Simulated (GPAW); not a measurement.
An input for GPAW 26.7.0 (BN (R3m)):

```python
import json
import numpy as np
from gpaw.mpi import world
from gpaw.response.g0w0 import G0W0

gw = G0W0('full.gpw',
    filename='gw',
    kpts=[0, 22, 45, 60],
    bands=(2, 6),
    ecut=180,
    nbands=100,
    integrate_gamma='WS',
    frequencies={'type': 'nonlinear', 'domega0': 0.1, 'omega2': 15.0},
    eta=0.1,
    nblocksmax=True)
gw.calculate()
res = {mode: {k: v for k, v in r.items() if k != 'sigma_eskwn'}
       for mode, r in gw.all_results.items()}

if world.rank == 0:
    with open('result.json', 'w') as f:
        json.dump(res, f, default=lambda x: x.tolist())
```

```sh
mpirun -n 8 gpaw python run.py
```

The stored states that it reads are on a 8×8×8 mesh. The structure is trigonal, space group R3m (No. 160). Conventional cell: a = 2.502 Å, b = 2.502 Å, c = 10.119 Å, α = 90.00°, β = 90.00°, γ = 120.00°. B has 3 N at 1.44 Å nearest. N has 3 B at 1.44 Å nearest. Farther neighbours and most contacts between anions are not listed.

**Question.** How long will it take on 8 MPI ranks of AMD EPYC 7B13 (Zen 3), shared host, and how much memory?

It took 9.1 min; on shared hardware allow 4.5 min to 18 min. Peak host memory was 2.4 GiB.

The screening grows as filled bands × empty bands × pairs of k points, times the square of the screening basis for the matrix.

[Paths, hosts, dates, memory and timing lines, banners, echoed tables and standing remarks are left out of the program output.]

[Logs are printed without paths, hosts, clocks, repeated set-up lines and the standing remarks that a program may print on its own settings, such as how far it seeks lower states.]

[Runs of the session that timed out or met a known fault of the program may be left out.]

[Hosts, paths, dates, database ids (printed as entryN), source tags and the programs' standing remarks are cut or masked in the printed files.]
